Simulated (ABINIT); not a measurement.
Two runs on BN (Qingsongite).

It takes space group F-43m (No. 216, cubic). The conventional cell has a = 3.615 Å, b = 3.615 Å, c = 3.615 Å, α = 90.00°, β = 90.00°, γ = 90.00°. B has 4 N at 1.57 Å nearest. Nearest to N lie 4 B at 1.57 Å. Farther neighbours and most contacts between anions are not listed.

```cif
data_structure
_symmetry_space_group_name_H-M 'P 1'
_symmetry_Int_Tables_number 1
_cell_length_a 2.5562
_cell_length_b 2.5562
_cell_length_c 2.5562
_cell_angle_alpha 60.000
_cell_angle_beta 60.000
_cell_angle_gamma 60.000
_cell_volume 11.81
loop_
_atom_site_label
_atom_site_type_symbol
_atom_site_fract_x
_atom_site_fract_y
_atom_site_fract_z
_atom_site_occupancy
B1 B 0.00000 0.00000 0.00000 1
N2 N 0.25000 0.25000 0.25000 1
```

The cell and positions come from the Crystallography Open Database and are kept as given unless a step says otherwise.

The first (ABINIT, G0W0 on PBE, norm-conserving files, 6×6×6 mesh, 39 bands, screening to 152.4 eV, Godby-Needs plasmon pole) moved the gap on the mesh from 4.54 eV to 5.90 eV.

Q: What gap does the second give (ABINIT, G0W0 on PBE, norm-conserving files, 6×6×6 mesh, 39 bands, screening to 152.4 eV, Engel-Farid plasmon pole)?

5.99 eV, that is +0.08 eV from the first. These two treatments agree here; that need not hold for other pole counts or grids.

In the G0W0 run levels were corrected at 2 k points alone, so a gap called «on the mesh» is the least over those, and an edge elsewhere would be missed.

The 6×6×6 mesh is coarse for this cell, which bears on the long-range parts of exchange and screening.

Measured cost of this study's runs, whether or not they are used above (ABINIT, PBE, BN, 2 atoms, k-mesh 6×6×6, cutoff 36 Ha), all on 1 thread of Arm Neoverse N1, shared host:

| run | bands | screening cutoff | frequencies | runs | wall time |
| --- | --- | --- | --- | --- | --- |
| states at fixed density | 43 | – | – | 1 | 19 s |
| screening | 39 | 5.6 Ha | plasmon pole | 1 | 29 s |
| G0W0 self-energy | 39 | 5.6 Ha | plasmon pole | 2 | 4.2 to 6 s each |

Each time is that of one step. Some steps read the files of earlier runs, which need not all be listed here.

[Paths, hosts, dates, memory and timing lines, banners, echoed tables and standing remarks are left out of the program output.]

[Logs are printed without paths, hosts, clocks, repeated set-up lines and the standing remarks that a program may print on its own settings, such as how far it seeks lower states.]

[Runs of the session that timed out or met a known fault of the program may be left out.]

[Hosts, paths, dates, database ids (printed as entryN), source tags and the programs' standing remarks are cut or masked in the printed files.]

[G0W0 gaps are taken among the corrected bands and points alone; a level outside them can change the order at an edge.]

[Where the unnamed code stands beside ABINIT at settings called matched, ABINIT's density can come from a denser mesh and the files from another edition; pairs whose starting gaps differed by over 0.03 eV were left out, so agreement reads better than it is.]
